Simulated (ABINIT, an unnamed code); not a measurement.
Computed results, one entry a study.

**LaB6 (Pm-3m): zone-centre phonons**

The structure is cubic, space group Pm-3m (No. 221). Conventional cell: a = 4.133 Å, b = 4.133 Å, c = 4.133 Å, α = 90.00°, β = 90.00°, γ = 90.00°. La has 24 B at 3.04 Å nearest. B has 6 B at 1.65 to 2.48 Å and 4 La at 3.04 Å nearest. Farther neighbours are not listed.

```yaml
method: DFT PBEsol, scalar-relativistic, plane waves, PseudoDojo norm-conserving pseudopotentials
program: ABINIT 10.8.3
settings_of_one_run: cutoff 50 Ha, 6×6×6 k-mesh, nonlocal form spherical harmonics, Gaussian occupations, smearing width 0.01 Ha, q point (0, 0, 0), tolvrs 1.00e-10
notes: Spin-orbit coupling is left out, which can matter for the heavy elements here. In a metal the frequencies hang on the k mesh and the smearing, most of all near Kohn anomalies. The runs are without spin polarisation, although the cell has an odd electron count or an open d or f shell, so a magnetic state was not tested.
space_group_after_relaxation: Pm-3m
volume_per_atom: 10.1 Å³
highest_optical_zone_centre_mode_no_lo_to_term: 1292 cm⁻¹
lowest_optical_zone_centre_mode: 184.0 cm⁻¹
imaginary_optical_modes_at_the_zone_centre_no_q_mesh_in_this_session: none
```

At the PBEsol level the optical modes of LaB6 (Pm-3m) at the zone centre run from 184 to 1292 cm⁻¹. These are harmonic frequencies at zero temperature: anharmonic shifts and linewidths and thermal expansion are left out.

Measured cost of this study's runs, whether or not they are used above (PBEsol, LaB6, 7 atoms), on shared hosts:

| program | run | k-mesh | cutoff | hardware | runs | wall time |
| --- | --- | --- | --- | --- | --- | --- |
| unnamed code | SCF | 4×4×4 | 1360.6 eV | 8 threads of Arm Neoverse V2 | 1 | 1.2 s |
| unnamed code | cell relaxation | 6×6×6 | 1360.6 eV | 8 threads of Arm Neoverse V2 | 1 | 9 s |

Each time is that of one step. Some steps read the files of earlier runs, which need not all be listed here.

[Host names and launcher messages were left out of these logs when they were recorded.]

[Logs are printed without paths, hosts, clocks, repeated set-up lines and the standing remarks that a program may print on its own settings, such as how far it seeks lower states.]

[Hosts, paths, dates, database ids (printed as entryN), source tags and the programs' standing remarks are cut or masked in the printed files.]
